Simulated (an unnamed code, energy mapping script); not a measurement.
# EuNiGe3: energy mapping under PBE+U (6 eV), part 3 of 3

Aim: the exchange couplings of EuNiGe3 from the energies of a few collinear orders, and the ordering temperature that they give.

PBE with U = 6 eV on Eu f, ortho-atomic projectors; plane waves, U on orthogonalised atomic orbitals unless named otherwise, collinear spin, no spin–orbit coupling.

So far. Step 8 (Parallel start in cell C (10 atoms)): The run ends ferromagnetic. For each magnetic atom its energy differs from the parallel run of the first cell by 2.41 meV, an error that one common reference would have brought in. Step 9 (Run 6 (compensated +−; cell C, 10 atoms)): The run ends antiferromagnetic, 0.67 meV a magnetic atom above the parallel order of its cell (energies taken at zero occupation width, not the printed F).

### 10. Order 7: parallel, cell D of 15 atoms

A new cell needs its own zero of energy.

File input.yaml:

```yaml
crystal:
  lattice:
    - [4.33152316, 0.0, 0.0]
    - [2.16576158, -2.16576158, -4.90647987]
    - [2.16576158, 10.8288079, -4.90647987]
  atoms:
    - { symbol: Eu, position: [0.00163299, 0.99727835, 0.99945567], spin: 7.0 }
    - { symbol: Eu, position: [0.00163299, 0.663945017, 0.332789003], spin: 7.0 }
    - { symbol: Eu, position: [0.00163299, 0.330611683, 0.666122337], spin: 7.0 }
    - { symbol: Ni, position: [0.34593768, 0.4234372, 0.88468744] }
    - { symbol: Ni, position: [0.34593768, 0.090103867, 0.218020773] }
    - { symbol: Ni, position: [0.34593768, 0.756770533, 0.551354107] }
    - { symbol: Ge, position: [0.74737291, 0.587711817, 0.917542363] }
    - { symbol: Ge, position: [0.74737291, 0.254378483, 0.250875697] }
    - { symbol: Ge, position: [0.74737291, 0.92104515, 0.58420903] }
    - { symbol: Ge, position: [0.24737291, 0.42104515, 0.08420903] }
    - { symbol: Ge, position: [0.24737291, 0.087711817, 0.417542363] }
    - { symbol: Ge, position: [0.24737291, 0.754378483, 0.750875697] }
    - { symbol: Ge, position: [0.58318451, 0.028025817, 0.805605163] }
    - { symbol: Ge, position: [0.58318451, 0.694692483, 0.138938497] }
    - { symbol: Ge, position: [0.58318451, 0.36135915, 0.47227183] }
magnetization:
  spin_polarized: true
kpoints:
  mp_grid: { grid: [8, 8, 8] }
hamiltonian:
  xc: pbe
  hubbard:
    sites:
      - { species: Eu, l: f, u_eff: 6.0 }
      - { site: 0, l: f, u_eff: 6.0, starting_ns: [{ spin: up, occupation_matrix: eu1_major }, { spin: down, occupation_matrix: eu1_minor }] }
      - { site: 1, l: f, u_eff: 6.0, starting_ns: [{ spin: up, occupation_matrix: eu1_major }, { spin: down, occupation_matrix: eu1_minor }] }
      - { site: 2, l: f, u_eff: 6.0, starting_ns: [{ spin: up, occupation_matrix: eu1_major }, { spin: down, occupation_matrix: eu1_minor }] }
    projectors: ortho-atomic
    occupation_matrices:
      eu1_major:
        matrix:
          - [0.991, 0.0, 0.0, 0.0, 0.0, 0.0, 0.0]
          - [0.0, 0.989, 0.0, 0.0, 0.0, -0.004, 0.0]
          - [0.0, 0.0, 0.989, 0.0, 0.0, 0.0, 0.004]
          - [0.0, 0.0, 0.0, 0.99, 0.0, 0.0, 0.0]
          - [0.0, 0.0, 0.0, 0.0, 0.986, 0.0, 0.0]
          - [0.0, -0.004, 0.0, 0.0, 0.0, 0.989, 0.0]
          - [0.0, 0.0, 0.004, 0.0, 0.0, 0.0, 0.989]
      eu1_minor:
        matrix:
          - [0.002, 0.0, 0.0, 0.0, 0.0, 0.0, 0.0]
          - [0.0, 0.002, 0.0, 0.0, 0.0, 0.0, 0.0]
          - [0.0, 0.0, 0.002, 0.0, 0.0, 0.0, 0.0]
          - [0.0, 0.0, 0.0, 0.003, 0.0, 0.0, 0.0]
          - [0.0, 0.0, 0.0, 0.0, 0.002, 0.0, 0.0]
          - [0.0, 0.0, 0.0, 0.0, 0.0, 0.002, 0.0]
          - [0.0, 0.0, 0.0, 0.0, 0.0, 0.0, 0.002]
scf:
  occupations: { method: fermi_dirac, width: 0.1 }
output:
  eigenvalues: true
```

Command:

```bash
$ dft run input.yaml --threads 4 --pin off --max-ram 8192MiB --backend cpu --events-out ev --progress --plain --runs-dir out
```

Numbers of over 12 decimals in the logs are rounded to 6 here.

The program printed:

```text
Engine: dft, aarch64-unknown-linux-gnu
Pseudopotentials: kind: paw
Pseudopotential: Eu, paw, valence charge 17, recommended cutoff 420 eV (normal), Eu.paw
Pseudopotential: Ni, paw, valence charge 18, recommended cutoff 420 eV (normal), Ni.paw
Pseudopotential: Ge, paw, valence charge 14, recommended cutoff 420 eV (normal), Ge.paw
Functional definition: PBE
  parameter kappa = 0.804
  parameter beta = 0.066725
  exchange = pbe_x(kappa = kappa, mu = beta*pi^2/3)
  correlation = pbe_c(beta = beta)
Crystal: 15 atoms, lattice volume = 276.167 Å³
[...]
SCF iter   9: F=—  HF=-82479.921943 eV  |F-HF|=—  |Δ(HF+E_count)|=   1.95e-1  Δρ=1.78e-3 (↑1.60e-3 ↓1.78e-3)  dr2=2.08e-2  dr2_m=9.90e-4  M=20.867 μB ∫|m|=21.485 μB  β_m=1.00  ethr=7.02e-6  ⟨swp⟩=2.0  Hψ=59026  notcnv=0  defer=5033
SCF iter  10: F=—  HF=-82480.017640 eV  |F-HF|=—  |Δ(HF+E_count)|=   9.57e-2  Δρ=6.12e-4 (↑6.12e-4 ↓4.88e-4)  dr2=9.95e-4  dr2_m=3.06e-4  M=20.867 μB ∫|m|=21.492 μB  β_m=1.00  ethr=7.02e-6  ⟨swp⟩=2.0  Hψ=73768  notcnv=0  defer=5033
SCF iter  11: F=—  HF=-82480.064184 eV  |F-HF|=—  |Δ(HF+E_count)|=   4.65e-2  Δρ=6.10e-4 (↑6.10e-4 ↓5.32e-4)  dr2=2.18e-3  dr2_m=3.06e-5  M=20.874 μB ∫|m|=21.501 μB  β_m=1.00  ethr=4.31e-7  ⟨swp⟩=2.5  Hψ=73849  notcnv=0  defer=5033
```

The job ended after 11 min (4 threads of Arm Neoverse V1, shared host; peak memory 7.5 GiB).

The run was stopped unfinished when the time set aside for it ran out, so what it printed is not taken as a result.

### 11. Run 8 (parallel; cell E, 15 atoms)

A new cell needs its own zero of energy.

input.yaml, the sections that differ from step 10:

```yaml
crystal:
  lattice:
    - [2.16576158, -2.16576158, -4.90647987]
    - [2.16576158, -2.16576158, 4.90647987]
    - [-8.66304632, -4.33152316, 0.0]
  atoms:
    - { symbol: Eu, position: [0.331700343, 0.334966323, 0.666666667], spin: 7.0 }
    - { symbol: Eu, position: [0.665033677, 0.668299657, 0.333333333], spin: 7.0 }
    - { symbol: Eu, position: [0.99836701, 0.00163299, 0.0], spin: 7.0 }
    - { symbol: Ni, position: [0.987395653, 0.679271013, 0.666666667] }
    - { symbol: Ni, position: [0.320728987, 0.012604347, 0.333333333] }
    - { symbol: Ni, position: [0.65406232, 0.34593768, 0.0] }
    - { symbol: Ge, position: [0.25262709, 0.74737291, 0.5] }
    - { symbol: Ge, position: [0.585960423, 0.080706243, 0.166666667] }
    - { symbol: Ge, position: [0.919293757, 0.414039577, 0.833333333] }
    - { symbol: Ge, position: [0.75262709, 0.24737291, 0.5] }
    - { symbol: Ge, position: [0.085960423, 0.580706243, 0.166666667] }
    - { symbol: Ge, position: [0.419293757, 0.914039577, 0.833333333] }
    - { symbol: Ge, position: [0.750148823, 0.916517843, 0.666666667] }
    - { symbol: Ge, position: [0.083482157, 0.249851177, 0.333333333] }
    - { symbol: Ge, position: [0.41681549, 0.58318451, 0.0] }
kpoints:
  mp_grid: { grid: [6, 6, 6] }
# magnetization, hamiltonian, scf, output: as in step 10
```

The program printed:

```text
[...]
Crystal: 15 atoms, lattice volume = 276.167 Å³
Basis set: ecut = 420 eV, 5401 PW (Γ)
Bands: 152, of which v1, the nominal top of the filled ones, is band 116 counted from 1 (115 counted from 0)
Symmetry: 12 space group operations
[...]
k-points: 46 of 216 (time reversal used)
[...]
Starting moments: Σ|m| = 21 μB on 3 of 15 sites
[...]
k-point 1 ↑: bands = [... 112 lower, 11.5595, 11.5706, 11.5840, 11.6043, 11.6283, 11.6326, 11.6332, 11.6334, ... 32 higher]
  k-point 2 ↑: bands = [... 112 lower, 11.5310, 11.5904, 11.6190, 11.6222, 11.6276, 11.6330, 11.6344, 11.7118, ... 32 higher]
  k-point 45 ↓: bands = [... 112 lower, 15.7827, 15.7827, 15.8466, 16.9452, 16.9452, 17.0551, 17.0551, 17.5838, ... 32 higher]
Occupation matrices written to <dir>
[key lines of the parts left out:]
SCF converged after 18 iterations
Magnetization: 20.8771 μB (125.9386 up, 105.0614 down)
Free energy (F): -82480.119547 eV
Fermi energy:    13.235385 eV
```

It took 5 min on 4 threads; peak memory 3.4 GiB; 19 min of CPU time.

The run ends ferromagnetic. For each magnetic atom its energy differs from the parallel run of the first cell by -4.49 meV, an error that one common reference would have brought in.

### 12. Run 9 (uncompensated ++−; cell E, 15 atoms)

This order reverses 2.67 of the 4 neighbours at 4.33 Å, 2.67 of the 8 neighbours at 5.78 Å and 1.33 of the 4 neighbours at 6.13 Å, counted for an average magnetic atom.

Edit input.yaml of step 11 so:

```diff
@@ -8,3 +8,3 @@
     - { symbol: Eu, position: [0.665033677, 0.668299657, 0.333333333], spin: 7.0 }
-    - { symbol: Eu, position: [0.99836701, 0.00163299, 0.0], spin: 7.0 }
+    - { symbol: Eu, position: [0.99836701, 0.00163299, 0.0], spin: -7.0 }
     - { symbol: Ni, position: [0.987395653, 0.679271013, 0.666666667] }
@@ -32,3 +32,3 @@
       - { site: 1, l: f, u_eff: 6.0, starting_ns: [{ spin: up, occupation_matrix: eu1_major }, { spin: down, occupation_matrix: eu1_minor }] }
-      - { site: 2, l: f, u_eff: 6.0, starting_ns: [{ spin: up, occupation_matrix: eu1_major }, { spin: down, occupation_matrix: eu1_minor }] }
+      - { site: 2, l: f, u_eff: 6.0, starting_ns: [{ spin: up, occupation_matrix: eu1_minor }, { spin: down, occupation_matrix: eu1_major }] }
     projectors: ortho-atomic
```

The program printed:

```text
[...]
Crystal: 15 atoms, lattice volume = 276.167 Å³
Basis set: ecut = 420 eV, 5401 PW (Γ)
Bands: 152, of which v1, the nominal top of the filled ones, is band 116 counted from 1 (115 counted from 0)
Symmetry: 4 space group operations
[...]
k-points: 46 of 216 (time reversal used)
[...]
Starting moments: Σ|m| = 21 μB on 3 of 15 sites
[...]
k-point 1 ↑: bands = [... 112 lower, 11.6320, 11.6337, 11.7713, 11.8021, 11.8463, 11.9620, 13.1327, 13.3340, ... 32 higher]
  k-point 2 ↑: bands = [... 112 lower, 11.6893, 11.7197, 11.7376, 11.9152, 11.9469, 12.0298, 12.6385, 12.8172, ... 32 higher]
  k-point 45 ↓: bands = [... 112 lower, 13.5939, 13.7121, 14.5979, 14.7378, 14.8279, 14.9976, 15.3301, 15.5076, ... 32 higher]
Occupation matrices written to <dir>
[key lines of the parts left out:]
SCF converged after 19 iterations
Magnetization: 6.9586 μB (118.9793 up, 112.0207 down)
Free energy (F): -82480.118489 eV
Fermi energy:    13.237822 eV
```

Elapsed: 5 min, on 4 threads; peak memory 3.5 GiB; 20 min of CPU time.

The run ends ferrimagnetic, 0.42 meV a magnetic atom above the parallel order of its cell (energies taken at zero occupation width, not the printed F).

### 13. From energies to couplings

Each energy difference is a sum of couplings weighted by the pairs that the order reverses. A few near shells are fitted to the differences by least squares. Energies are those extrapolated to zero occupation width, not the free energies F.

Energies from the parallel order of the same cell:

| order | atoms | energy (meV a magnetic atom) | moments (μB) | moments kept as typed | opposed neighbours at 4.33, 5.78, 6.13 Å |
| --- | --- | --- | --- | --- | --- |
| parallel in cell A | 10 | 0.00 | 6.89 | yes | 0, 0, 0 |
| compensated +− in cell A | 10 | -0.40 | 6.89 | yes | 2, 4, 4 |
| parallel in cell B | 10 | 0.00 | 6.89 | yes | 0, 0, 0 |
| compensated +− in cell B | 10 | -1.30 | 6.89 | yes | 0, 8, 0 |
| parallel in cell C | 10 | 0.00 | 6.88 | yes | 0, 0, 0 |
| compensated +− in cell C | 10 | 0.67 | 6.89 | yes | 4, 4, 0 |
| parallel in cell E | 15 | 0.00 | 6.89 | yes | 0, 0, 0 |
| uncompensated ++− in cell E | 15 | 0.42 | 6.89 | yes | 2.67, 2.67, 1.33 |

Fitted to E = −Σ J e·e over ordered pairs of unit vectors (J > 0 favours parallel moments):

```csv
pair,distance (Å),neighbours,J (meV)
Eu–Eu,4.33,4,0.171
Eu–Eu,5.78,8,-0.0819
Eu–Eu,6.13,4,-0.0504
```

Adding the shell at 8.42 Å gives 0.17, -0.10, -0.051 and 0.0099 meV and a mean-field temperature of 8.58 K, an exact solve that tests nothing.

Limits of this fit: the parallel runs differ by 6.9 meV between cells, so mesh or basis is not converged; 1 of the orders did not finish or lost their signs.

In mean field these couplings order at 8.8 K, at q = (1.00, 1.00, 1.00) in fractions of the conventional cell's reciprocal vectors, and give a Curie–Weiss temperature of -1.34 K.

### 14. Finite temperature

Mean field ignores fluctuations and overstates the ordering temperature, so the model is also sampled. The heat capacity peaks where order sets in.

Classical unit spins with these couplings on 10×10×4 copies of a cell that holds the lowest order (800 spins), heat-bath sweeps, cooled from random directions, 1205 sweeps to settle and 3616 measured at each temperature, averaged over 4 runs.

| T (K) | order along the lowest pattern | net moment | heat capacity (k_B a spin) |
| --- | --- | --- | --- |
| 1.06 | 0.94 | 0.01 | 1.03 |
| 1.80 | 0.90 | 0.01 | 1.05 |
| 2.93 | 0.83 | 0.01 | 1.18 |
| 3.68 | 0.77 | 0.02 | 1.28 |
| 4.43 | 0.71 | 0.02 | 1.44 |
| 5.55 | 0.57 | 0.02 | 1.87 |
| 6.30 | 0.41 | 0.02 | 2.13 |
| 7.05 | 0.19 | 0.03 | 1.21 |
| 7.80 | 0.11 | 0.03 | 0.59 |
| 8.93 | 0.08 | 0.03 | 0.37 |
| 9.68 | 0.07 | 0.03 | 0.28 |

The smoothed heat capacity peaks at 6.2 K.

### 15. Summary of results

```
lowest order tried                    : compensated +− in cell B
largest fitted value, Eu–Eu at 4.33 Å : 0.171 meV
ordering temperature, mean field      : 8.8 K
heat-capacity peak, Monte Carlo       : 6.2 K
```

**Reading.** Of the orders tried, EuNiGe3 prefers the order “compensated +− in cell B” under PBE+U (6 eV), with 0 of 4 neighbours at 4.33 Å, 8 of 8 neighbours at 5.78 Å and 0 of 4 neighbours at 6.13 Å opposed, and the heat capacity of the fitted model peaks near 6.2 K (Monte Carlo, classical spins). The largest fitted coupling is the Eu–Eu pair at 4.33 Å, ferromagnetic at 0.17 meV. The orders also reverse pairs at 8.42 and 8.66 Å, which are not fitted, so the fitted values hold their part too. With 4 differences for 3 couplings the fit misses by 0.077 meV at most, which is not small: farther shells, terms beyond the Heisenberg form or the mesh can cause that. In the fitted orders moments change by up to 0.11 % against the parallel run of the same cell, so their size stays put. Every order is gapless on its mesh at this level. In a metal exchange reaches farther, and a short model of fixed moments is less apt. The fit is in doubt: the parallel runs differ by 6.9 meV between cells, so mesh or basis is not converged. The couplings are then rough, the small ones most of all. Monte Carlo puts the peak at 0.70 of the mean-field temperature, since mean field leaves out fluctuations. In tests on simple cubic and body-centred models such peaks lay 5 to 6 % under the bulk value.

Computed beside measured:

| quantity | measured | PBE+U (6 eV), Monte Carlo |
| --- | --- | --- |
| ordering temperature (spin model) (K) | 13.6 | 6.2 (-54.4 %) |

Measured values from arxiv:1211.3705 (2012).

How well it matches: The ordering temperature is off by -54.4 %: a clear miss. No cell relaxation is part of this session. Limits of convergence are named above.

[Logs and program files are shortened in this print: banners, set-up blocks, solver, clock and traceback lines can be left out without a mark of their own.]

[Logs are printed without paths, hosts, clocks, repeated set-up lines and the standing remarks that a program may print on its own settings, such as how far it seeks lower states.]

[Hosts, paths, dates, database ids (printed as entryN), source tags and the programs' standing remarks are cut or masked in the printed files.]

[Where a cell is said to come from a database of computed structures, the database is the Materials Project.]
